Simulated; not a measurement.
## SrTaNO2: complex band structure

Wanted: the complex bands of SrTaNO2 across its gap.

Main program and level: unnamed code; PBE DFT, plane waves, PAW files, in the first sound run; inputs show where later runs differ.

## Step 1: Set-up

Symmetry: Pmm2, No. 25, orthorhombic system. Conventional cell: a = 4.055 Å, b = 4.098 Å, c = 4.076 Å, α = 90.00°, β = 90.00°, γ = 90.00°. Nearest to Sr lie 4 N at 2.81 to 2.94 Å and 8 O at 2.88 to 2.89 Å. Ta has 4 O at 1.98 to 2.09 Å and 2 N at 2.05 Å nearest. N has 2 Ta at 2.05 Å and 4 Sr at 2.81 to 2.94 Å nearest. Nearest to O lie 2 Ta at 2.03 Å and 4 Sr at 2.89 Å. Nearest to O lie 2 Ta at 1.98 to 2.09 Å and 4 Sr at 2.88 Å. Farther neighbours and most contacts between anions are not listed.

## Step 2: The bulk crystal and its band edges

The energy window and the wavevectors of the next steps follow from the band edges, so these are searched first, off the mesh as well.

Contents of input.yaml:

```yaml
crystal:
  lattice:
    - [4.055456, 0.0, 0.0]
    - [0.0, 4.097852, 0.0]
    - [0.0, 0.0, 4.075672]
  atoms:
    - { symbol: Sr, position: [0.0, 0.0, 0.004458] }
    - { symbol: Ta, position: [0.5, 0.5, 0.511321] }
    - { symbol: "N", position: [0.5, 0.0, 0.481143] }
    - { symbol: O, position: [0.0, 0.5, 0.504843] }
    - { symbol: O, position: [0.5, 0.5, 0.998236] }
kpoints:
  mp_grid: { grid: [6, 6, 6] }
  band_path: { path: [VBM, CBM], npoints: 30 }
scf:
  occupations: { method: fixed }
hamiltonian:
  xc: pbe
output:
  eigenvalues: true
```

Command:

```console
> dft run input.yaml --threads 2 --pin off --max-ram 4096MiB --backend cpu --events-out ev --progress --plain --runs-dir out
```

Numbers of over 12 decimals in the logs are rounded to 6 here.

What it wrote:

```text
Engine: dft, aarch64-unknown-linux-gnu
Pseudopotentials: kind: paw
Pseudopotential: Sr, paw, valence charge 10, recommended cutoff 420 eV (normal), Sr.paw
Pseudopotential: Ta, paw, valence charge 13, recommended cutoff 420 eV (normal), Ta.paw
Pseudopotential: N, paw, valence charge 5, recommended cutoff 420 eV (normal), N.paw
Pseudopotential: O, paw, valence charge 6, recommended cutoff 420 eV (normal), O.paw
Functional definition: PBE
  parameter kappa = 0.804
  parameter beta = 0.066725
  exchange = pbe_x(kappa = kappa, mu = beta*pi^2/3)
  correlation = pbe_c(beta = beta)
Crystal: 5 atoms, lattice volume = 67.732 Å³
Basis set: ecut = 420 eV, 1357 PW (Γ)
Bands: 25, of which v1, the nominal top of the filled ones, is band 20 counted from 1 (19 counted from 0)
Symmetry: 4 space group operations
Space group: Pmm2 (ITA 25), of the structure as read, at distance tolerance 4.1e-5 Å
k-points: 64 of 216 (time reversal used)
Non-local potential: Sr, projectors of the file, l = 0: 3, l = 1: 2, l = 2: 2
Non-local potential: Ta, projectors of the file, l = 0: 3, l = 1: 2, l = 2: 2, l = 3: 1
Non-local potential: N, projectors of the file, l = 0: 2, l = 1: 2, l = 2: 1
Non-local potential: O, projectors of the file, l = 0: 2, l = 1: 2, l = 2: 1
PAW form: soft (Blöchl's): semilocal exchange-correlation on the pseudo side does not see the compensation charge
PAW one-centre angular grid: Sr, 110 points (default); XC on 64 Gauss nodes
PAW one-centre angular grid: Ta, 590 points (default); XC on 64 Gauss nodes
PAW one-centre angular grid: N, 110 points (default); XC on 64 Gauss nodes
PAW one-centre angular grid: O, 110 points (default); XC on 64 Gauss nodes
Initial density: superposition of atomic densities (neutral atoms: chi_scale 0, normalization atom), corrected by the library's trained network
Initial wavefunctions: pseudopotential atomic-orbital guess
Functional: x = pbe(κ = 0.804, μ = 0.219515), c = pbe(β = 0.066725)
SCF iter   1: F=—  HF=-15002.061075 eV  |F-HF|=—  |Δ(HF+E_count)|=         —  Δρ=4.01e-3  dr2=1.43e-2  ethr=1.77e-3  ⟨swp⟩=4.8  Hψ=7253  notcnv=0  defer=147
preconditioner: auto → Resta (q_TF=auto, 2.499 Å⁻¹)  ε∞=4.7  [insulator: Δε(μ)=0.935 eV  Ē_g=12.909 eV  n_scr=18 (ndim 8)  ℏωp=24.7 eV  f_vac=0.001  ε∞_Penn≈4.7]
SCF iter   2: F=—  HF=-15002.060465 eV  |F-HF|=—  |Δ(HF+E_count)|=   6.11e-4  Δρ=2.05e-3  dr2=1.84e-3  ethr=3.57e-5  ⟨swp⟩=2.5  Hψ=2821  notcnv=0  defer=192
SCF iter   3: F=—  HF=-15002.060208 eV  |F-HF|=—  |Δ(HF+E_count)|=   2.56e-4  Δρ=9.12e-4  dr2=5.05e-4  ethr=4.59e-6  ⟨swp⟩=2.0  Hψ=2305  notcnv=0  defer=191
SCF iter   4: F=—  HF=-15002.060149 eV  |F-HF|=—  |Δ(HF+E_count)|=   5.93e-5  Δρ=2.35e-4  dr2=2.79e-5  ethr=1.26e-6  ⟨swp⟩=2.4  Hψ=2492  notcnv=0  defer=192
SCF iter   5: F=—  HF=-15002.060149 eV  |F-HF|=—  |Δ(HF+E_count)|=   1.16e-7  Δρ=5.87e-5  dr2=1.93e-6  ethr=6.98e-8  ⟨swp⟩=2.7  Hψ=2872  notcnv=0  defer=128
SCF iter   6: F=—  HF=-15002.060149 eV  |F-HF|=—  |Δ(HF+E_count)|=   3.00e-7  Δρ=4.20e-5  dr2=1.05e-6  ethr=4.82e-9  ⟨swp⟩=2.0  Hψ=2473  notcnv=0  defer=130
SCF iter   7: F=-15002.060149 eV  HF=-15002.060149 eV  |F-HF|=7.94e-9  |Δ(HF+E_count)|=   1.96e-7  Δρ=6.10e-6  dr2=3.08e-8  ethr=2.50e-10  ⟨swp⟩=9.2  Hψ=7501  notcnv=0
SCF 1 converged in 7 iterations: F = -15002.060149 eV  dr2 = 3.08e-8
  greatest PAW one-centre occupation: 0.999 electrons in one spin orbital (limit 2), on the Ta atom at site 1 (counted from 0), in its partial waves of l = 0
NSCF: frozen V_eff on 64 k-points
NSCF: frozen V_eff on 64 k-points
[...]
SCF converged after 7 iterations
Free energy (F): -15002.060149 eV
Harris-Foulkes:  -15002.060149 eV  (|F-HF|=7.94e-9)
Internal energy: -15002.060149 eV  (E = F + TS)
E sigma→0 (E₀):  -15002.060149 eV
Fermi energy:    11.281483 eV
--- Per-component energies (eV) ---
  E_band       = -217.427571
  E_kinetic    = 1089.325587
  E_local      = -2191.458430  (includes V_loc(G=0)·N_el)
  E_nonlocal   = 356.901087
  E_hartree    = 701.622927
  E_xc         = -600.299363
  E_vxc        = -631.851017  (∫ρ·V_xc dr)
  E_paw        = -11534.228500  (= ΣΔE_a)
  E_vpaw       = -243.595818  (= ΣTr[D̂ρ^β])
  E_aug_tail   = 0.005130  (compensation charges beyond the density's cutoff)
  E_ewald      = -2823.928588
  E_smearing   = -0.000000  (= −TS)
  E_closure    = 0.000000  (closes the sum)
  Σ components = -15002.060149   (vs F -15002.060149, Δ=0.00e0)
--- Band table (eV; the first three rows and the last of 64) ---
  k-point 0: bands = [... 16 lower, 8.7180, 11.0366, 11.0760, 11.1138, 12.1119, 12.2142, 12.7093, 14.8946, ... 1 higher]
  k-point 1: bands = [... 16 lower, 8.3470, 10.5729, 10.9124, 11.1947, 12.2824, 12.8216, 13.2581, 15.3367, ... 1 higher]
  k-point 2: bands = [... 16 lower, 7.8797, 9.9186, 10.6625, 11.2634, 12.4294, 14.0743, 14.3883, 16.1637, ... 1 higher]
  k-point 63: bands = [... 16 lower, 6.8233, 9.3969, 11.2231, 11.2263, 16.1199, 16.2955, 16.3015, 16.7090, ... 1 higher]
```

The job ended after 58 s (2 threads of Arm Neoverse N1, shared host; peak memory 0.39 GiB; 90 s of CPU time).

This step gave:

* free energy: -15002.0601 eV
* Fermi energy: 11.28 eV
* gap on the k-mesh: 0.8304 eV
* gap on path: 0.8020 eV, by band count; negative where bands overlap
* direct gap on path: 0.8048 eV
* edge places on path: 0, 0.7773 1/A along the path

The electronic bands at the labelled points (eV, zero at the Fermi level (highest filled level under fixed occupations); v1 is the highest filled band, c1 the lowest empty one):

| point | v4 | v3 | v2 | v1 | c1 | c2 | c3 | c4 |
| --- | --- | --- | --- | --- | --- | --- | --- | --- |
| VBM | -3.56 | -1.63 | -0.73 | 0.00 | 1.23 | 3.42 | 3.72 | 5.35 |
| halfway | -3.20 | -1.06 | -0.55 | -0.09 | 1.14 | 2.18 | 2.53 | 4.48 |
| CBM | -2.57 | -0.67 | -0.44 | 0.00 | 0.80 | 1.26 | 1.50 | 3.69 |

The searched edges give 0.802 eV, under the 0.830 eV of the mesh, which misses an edge.

## Step 3: Decaying states in the gap, plane (001)

This step: PBE DFT, plane waves, PAW files; complex bands by layer matching along the plane's normal.

The same crystal is laid in a cell whose first two vectors span the (001) plane (indices of the standard conventional cell, whose axes can be ordered otherwise than in the bulk input). At fixed energy and wavevector in the plane the solver finds all kz, real and complex. A few wavevectors are listed, (0, 0), (0, 0.0651) and (0.5, 0) in units of the plane's reciprocal vectors; the slowest state needn't be among them.

Edit input.yaml of step 2 so:

```diff
@@ -13,3 +13,2 @@
   mp_grid: { grid: [6, 6, 6] }
-  band_path: { path: [VBM, CBM], npoints: 30 }
 scf:
@@ -20 +19,6 @@
   eigenvalues: true
+  transmission:
+    leads: [[0, 0]]
+    kpoints: [[0.0, 0.0], [0.0, 0.0651], [0.5, 0.0]]
+    e_range: [-1.0, 1.8]
+    de: 0.07
```

What it wrote:

```text
[...]
Crystal: 5 atoms, lattice volume = 67.732 Å³
Basis set: ecut = 420 eV, 1357 PW (Γ)
Bands: 25, of which v1, the nominal top of the filled ones, is band 20 counted from 1 (19 counted from 0)
Symmetry: 4 space group operations
[...]
k-points: 64 of 216 (time reversal used)
[...]
SCF iter   1: F=—  HF=-15002.061075 eV  |F-HF|=—  |Δ(HF+E_count)|=         —  Δρ=4.01e-3  dr2=1.43e-2  ethr=1.77e-3  ⟨swp⟩=4.8  Hψ=7253  notcnv=0  defer=147
[...]
SCF iter   7: F=-15002.060149 eV  HF=-15002.060149 eV  |F-HF|=7.94e-9  |Δ(HF+E_count)|=   1.96e-7  Δρ=6.10e-6  dr2=3.08e-8  ethr=2.50e-10  ⟨swp⟩=9.2  Hψ=7501  notcnv=0
SCF 1 converged in 7 iterations: F = -15002.060149 eV  dr2 = 3.08e-8
[...]
transmission: 8 of 24 steps passed
transmission: 16 of 24 steps passed
transmission: 24 of 24 steps passed
SCF converged after 7 iterations
Free energy (F): -15002.060149 eV
[...]
Internal energy: -15002.060149 eV  (E = F + TS)
E sigma→0 (E₀):  -15002.060149 eV
Fermi energy:    11.281483 eV
[...]
--- Band table (eV; the first three rows and the last of 64) ---
  k-point 0: bands = [... 16 lower, 8.7180, 11.0366, 11.0760, 11.1138, 12.1119, 12.2142, 12.7093, 14.8946, ... 1 higher]
  k-point 1: bands = [... 16 lower, 8.3470, 10.5729, 10.9124, 11.1947, 12.2824, 12.8216, 13.2581, 15.3367, ... 1 higher]
  k-point 2: bands = [... 16 lower, 7.8797, 9.9186, 10.6625, 11.2634, 12.4294, 14.0743, 14.3883, 16.1637, ... 1 higher]
  k-point 63: bands = [... 16 lower, 6.8233, 9.3969, 11.2231, 11.2263, 16.1199, 16.2955, 16.3015, 16.7090, ... 1 higher]
--- Transmission ---
  basis      : 145 plane waves across, 8 finite elements along
  points     : 3, as listed
  energies   : 41 from -1.000000 to 1.800000 eV about the Fermi level, 0.070000 eV apart; the leads are filled to 0.415216 eV, and channels, transmission and decay are at 0.400000 eV
  crystal 0  : N1O2Ta1Sr1, at the sites [0, 0], period 4.0757 Å: whole cells are its period
    offset         : up to 0.0000 Å between an atom of the period and one for which it stands
    channels       : 0.000000e0 a spin
    conductance    : none, the energies end too early or step too widely for 300 K: set another output.transmission.e_range or a lower de, or, where they end at an eighth of basis.ecutwfc, a higher one
    slowest decay  : 0.1659 /Å at (0.0000, 0.0000)
```

It took 67 s on 2 threads; peak memory 0.41 GiB.

This step gave:

| Property | Result |
| --- | --- |
| level to which the leads are filled | 0.4152 eV from the Fermi level |
| decay constant at the filling level, zone centre | 0.1659 Å⁻¹ |
| decay constant at the filling level, slowest listed point | 0.1659 Å⁻¹ |

K parallel (0, 0); values up to 1.5 1/Å, a degenerate pair printed once or twice; energies at which all values exceed this have no row. Im kz of the slowest decaying states against energy, zero at the highest filled level on the SCF mesh:

| energy (eV) | decay 1 (Å⁻¹) | decay 2 (Å⁻¹) | decay 3 (Å⁻¹) | decay 4 (Å⁻¹) |
| --- | --- | --- | --- | --- |
| -1.00 | 0.290 | 0.297 | 0.312 | 0.376 |
| -0.86 | 0.268 | 0.296 | 0.298 | 0.305 |
| -0.79 | 0.186 | 0.296 | 0.300 | 0.303 |
| -0.65 | 0.288 | 0.294 | 0.311 | 0.541 |
| -0.58 | 0.279 | 0.293 | 0.315 | 0.541 |
| -0.44 | 0.255 | 0.292 | 0.322 | 0.542 |
| -0.30 | 0.207 | 0.295 | 0.330 | 0.541 |
| -0.23 | 0.0406 | 0.158 | 0.299 | 0.333 |
| -0.09 | 0.123 | 0.159 | 0.322 | 0.340 |
| -0.02 | 0.145 | 0.181 | 0.340 | 0.344 |
| 0.12 | 0.178 | 0.191 | 0.351 | 0.380 |
| 0.26 | 0.183 | 0.201 | 0.357 | 0.403 |
| 0.33 | 0.175 | 0.210 | 0.360 | 0.372 |
| 0.47 | 0.154 | 0.225 | 0.330 | 0.366 |
| 0.54 | 0.141 | 0.231 | 0.313 | 0.368 |
| 0.68 | 0.104 | 0.241 | 0.283 | 0.373 |
| 0.82 | 0.0277 | 0.249 | 0.254 | 0.305 |
| 0.89 | 0.193 | 0.239 | 0.252 | 0.379 |
| 1.03 | 0.206 | 0.257 | 0.382 | 0.508 |
| 1.10 | 0.187 | 0.259 | 0.384 | 0.504 |
| 1.24 | 0.0940 | 0.142 | 0.263 | 0.386 |
| 1.38 | 0.0722 | 0.265 | 0.304 | 0.387 |
| 1.45 | 0.265 | 0.355 | 0.387 | 0.486 |
| 1.59 | 0.266 | 0.387 | 0.425 | 0.478 |
| 1.66 | 0.266 | 0.386 | 0.451 | 0.473 |
| 1.80 | 0.266 | 0.384 | 0.464 | 0.492 |

K parallel (0, 0). Re kz of states that move upwards against energy, zero at the highest filled level on the SCF mesh:

| energy (eV) | channel 1 (Å⁻¹) | channel 2 (Å⁻¹) |
| --- | --- | --- |
| -1.00 | -0.361 | - |
| -0.86 | -0.311 | - |
| -0.72 | -0.702 | -0.261 |
| -0.58 | -0.467 | -0.209 |
| -0.44 | -0.326 | -0.153 |
| -0.30 | -0.183 | -0.0777 |
| -0.23 | -0.0867 | - |
| -0.09 | 0.250 | - |
| -0.02 | 0.507 | - |
| 0.05 | - | - |
| 0.19 | - | - |
| 0.33 | - | - |
| 0.47 | - | - |
| 0.61 | - | - |
| 0.75 | - | - |
| 0.89 | 0.0681 | - |
| 1.03 | 0.127 | 0.313 |
| 1.10 | 0.149 | 0.431 |
| 1.24 | 0.187 | - |
| 1.38 | 0.221 | - |
| 1.52 | 0.102 | 0.253 |
| 1.66 | 0.163 | 0.282 |
| 1.80 | 0.209 | 0.311 |

K parallel (0, 0.0651); values up to 1.5 1/Å, a degenerate pair printed once or twice; energies at which all values exceed this have no row. Im kz of the slowest decaying states against energy, zero at the highest filled level on the SCF mesh:

| energy (eV) | decay 1 (Å⁻¹) | decay 2 (Å⁻¹) | decay 3 (Å⁻¹) | decay 4 (Å⁻¹) |
| --- | --- | --- | --- | --- |
| -1.00 | 0.250 | 0.280 | 0.298 | 0.554 |
| -0.79 | 0.265 | 0.299 | 0.554 | 0.797 |
| -0.58 | 0.190 | 0.285 | 0.301 | 0.551 |
| -0.37 | 0.145 | 0.236 | 0.305 | 0.323 |
| -0.23 | 0.153 | 0.209 | 0.316 | 0.365 |
| -0.02 | 0.216 | 0.336 | 0.400 | 0.438 |
| 0.19 | 0.176 | 0.200 | 0.341 | 0.509 |
| 0.40 | 0.170 | 0.237 | 0.321 | 0.564 |
| 0.61 | 0.122 | 0.272 | 0.337 | 0.554 |
| 0.82 | 0.258 | 0.352 | 0.521 | 0.544 |
| 1.03 | 0.240 | 0.361 | 0.454 | 0.533 |
| 1.17 | 0.224 | 0.287 | 0.366 | 0.454 |
| 1.38 | 0.125 | 0.251 | 0.371 | 0.514 |
| 1.59 | 0.260 | 0.307 | 0.374 | 0.501 |
| 1.80 | 0.263 | 0.374 | 0.430 | 0.486 |

K parallel (0, 0.0651). Re kz of states that move upwards against energy, zero at the highest filled level on the SCF mesh:

| energy (eV) | channel 1 (Å⁻¹) | channel 2 (Å⁻¹) |
| --- | --- | --- |
| -1.00 | -0.360 | - |
| -0.93 | -0.324 | - |
| -0.86 | -0.623 | -0.284 |
| -0.79 | -0.507 | -0.238 |
| -0.72 | -0.421 | -0.170 |
| -0.65 | -0.343 | - |
| -0.58 | -0.265 | - |
| -0.44 | -0.0401 | - |
| -0.37 | - | - |
| -0.30 | - | - |
| -0.23 | - | - |
| -0.16 | -0.233 | - |
| -0.09 | -0.149 | - |
| -0.02 | -0.0598 | - |
| 0.05 | - | - |
| 0.12 | - | - |
| 0.19 | - | - |
| 0.26 | - | - |
| 0.33 | - | - |
| 0.47 | - | - |
| 0.54 | - | - |
| 0.61 | - | - |
| 0.68 | - | - |
| 0.75 | - | - |
| 0.82 | 0.0397 | - |
| 0.89 | 0.0888 | - |
| 0.96 | 0.122 | - |
| 1.03 | 0.151 | - |
| 1.10 | 0.180 | - |
| 1.17 | 0.218 | - |
| 1.24 | 0.286 | - |
| 1.38 | 0.192 | 0.528 |
| 1.45 | 0.218 | - |
| 1.52 | 0.0550 | 0.239 |
| 1.59 | 0.110 | 0.257 |
| 1.66 | 0.145 | 0.274 |
| 1.73 | 0.174 | 0.290 |
| 1.80 | 0.198 | 0.305 |

K parallel (0.5, 0); values up to 1.5 1/Å, a degenerate pair printed once or twice; energies at which all values exceed this have no row. Table of Im kz of the slowest decaying states by energy, zero at the highest filled level on the SCF mesh:

| energy (eV) | decay 1 (Å⁻¹) | decay 2 (Å⁻¹) | decay 3 (Å⁻¹) | decay 4 (Å⁻¹) |
| --- | --- | --- | --- | --- |
| -1.00 | 0.242 | 0.460 | 0.579 | 0.736 |
| -0.79 | 0.0157 | 0.171 | 0.484 | 0.586 |
| -0.58 | 0.200 | 0.230 | 0.431 | 0.591 |
| -0.37 | 0.240 | 0.312 | 0.316 | 0.535 |
| -0.23 | 0.245 | 0.256 | 0.352 | 0.582 |
| -0.02 | 0.272 | 0.309 | 0.399 | 0.593 |
| 0.19 | 0.283 | 0.314 | 0.437 | 0.591 |
| 0.40 | 0.291 | 0.305 | 0.468 | 0.586 |
| 0.61 | 0.288 | 0.297 | 0.494 | 0.580 |
| 0.82 | 0.265 | 0.302 | 0.517 | 0.573 |
| 1.03 | 0.235 | 0.305 | 0.537 | 0.564 |
| 1.17 | 0.209 | 0.306 | 0.548 | 0.557 |
| 1.38 | 0.159 | 0.307 | 0.545 | 0.564 |
| 1.59 | 0.0664 | 0.308 | 0.532 | 0.578 |
| 1.80 | 0.307 | 0.517 | 0.591 | 0.710 |

At the listed wavevectors the last open channel is at -0.02 eV and the next at +0.82 eV on the grid. At +0.40 eV, the grid energy nearest the filling level (the middle of the gap on the SCF mesh), the slowest state at the listed wavevectors decays with κ = 0.166 Å⁻¹, its amplitude falling by e over 6.0 Å. Through 1 nm of this crystal that state's transmission falls by exp(−2 × 0.166 Å⁻¹ × 10 Å) = 0.036.

## Step 4: Decay over the two-dimensional zone

The listed points could miss the slowest state, so one energy near mid-gap is solved on a mesh of 10×10.

Edit input.yaml of step 3 so:

```diff
@@ -19,6 +19,2 @@
   eigenvalues: true
-  transmission:
-    leads: [[0, 0]]
-    kpoints: [[0.0, 0.0], [0.0, 0.0651], [0.5, 0.0]]
-    e_range: [-1.0, 1.8]
-    de: 0.07
+  transmission: { leads: [[0, 0]], kmesh: [10, 10], e_range: [0.4, 0.41], de: 0.05 }
```

What it wrote:

```text
[...]
Crystal: 5 atoms, lattice volume = 67.732 Å³
Basis set: ecut = 420 eV, 1357 PW (Γ)
Bands: 25, of which v1, the nominal top of the filled ones, is band 20 counted from 1 (19 counted from 0)
Symmetry: 4 space group operations
[...]
k-points: 64 of 216 (time reversal used)
[...]
SCF iter   1: F=—  HF=-15002.061075 eV  |F-HF|=—  |Δ(HF+E_count)|=         —  Δρ=4.01e-3  dr2=1.43e-2  ethr=1.77e-3  ⟨swp⟩=4.8  Hψ=7253  notcnv=0  defer=147
[...]
SCF iter   7: F=-15002.060149 eV  HF=-15002.060149 eV  |F-HF|=7.94e-9  |Δ(HF+E_count)|=   1.96e-7  Δρ=6.10e-6  dr2=3.08e-8  ethr=2.50e-10  ⟨swp⟩=9.2  Hψ=7501  notcnv=0
SCF 1 converged in 7 iterations: F = -15002.060149 eV  dr2 = 3.08e-8
[...]
transmission: 42 of 252 steps passed
transmission: 63 of 252 steps passed
[...]
transmission: 252 of 252 steps passed
SCF converged after 7 iterations
Free energy (F): -15002.060149 eV
[...]
Internal energy: -15002.060149 eV  (E = F + TS)
E sigma→0 (E₀):  -15002.060149 eV
Fermi energy:    11.281483 eV
[...]
--- Band table (eV; the first three rows and the last of 64) ---
  k-point 0: bands = [... 16 lower, 8.7180, 11.0366, 11.0760, 11.1138, 12.1119, 12.2142, 12.7093, 14.8946, ... 1 higher]
  k-point 1: bands = [... 16 lower, 8.3470, 10.5729, 10.9124, 11.1947, 12.2824, 12.8216, 13.2581, 15.3367, ... 1 higher]
  k-point 2: bands = [... 16 lower, 7.8797, 9.9186, 10.6625, 11.2634, 12.4294, 14.0743, 14.3883, 16.1637, ... 1 higher]
  k-point 63: bands = [... 16 lower, 6.8233, 9.3969, 11.2231, 11.2263, 16.1199, 16.2955, 16.3015, 16.7090, ... 1 higher]
--- Transmission ---
  basis      : 145 plane waves across, 7 finite elements along
  points     : 36, standing for a mesh of 10 x 10
  energies   : 1 from 0.400000 to 0.400000 eV about the Fermi level; the leads are filled to 0.415216 eV, and channels, transmission and decay are at 0.400000 eV
[...]
channels       : 0.000000e0 a spin
    conductance    : none, crystal 0 has no channel at the energies, or these end too early or step too widely for 300 K: set another output.transmission.e_range or a lower de, or, where they end at an eighth of basis.ecutwfc, a higher one
    slowest decay  : 0.1659 /Å at (0.0000, 0.0000)
```

It took 49 s on 2 threads; peak memory 0.46 GiB; 75 s of CPU time.

Numbers from this step:

* least decay constant on the mesh: 0.1659 Å⁻¹

Slowest decay constant (1/Å; 0 where a channel is open) over k1 and k2. At 0.4000 eV from the Fermi level.

Ten even steps from '0' (0.166) to '9' (0.357):
```
5888626888
8888616888
8889515988
8887404788
6665404566
8887404788
8889515988
8888616888
5888626888
3588626885
```
Columns: k1 (b1) from -0.5 to 0.4; rows upwards: k2 (b2) from -0.5 to 0.4.

The least value on the mesh is 0.166 Å⁻¹ at +0.40 eV. At that energy the listed points give about 0.166 Å⁻¹ by interpolation, so the mesh holds no clearly slower state.

(Continued in part 2 of 2.)

[Logs are printed without paths, hosts, clocks, repeated set-up lines and the standing remarks that a program may print on its own settings, such as how far it seeks lower states.]

[Hosts, paths, dates, database ids (printed as entryN), source tags and the programs' standing remarks are cut or masked in the printed files.]
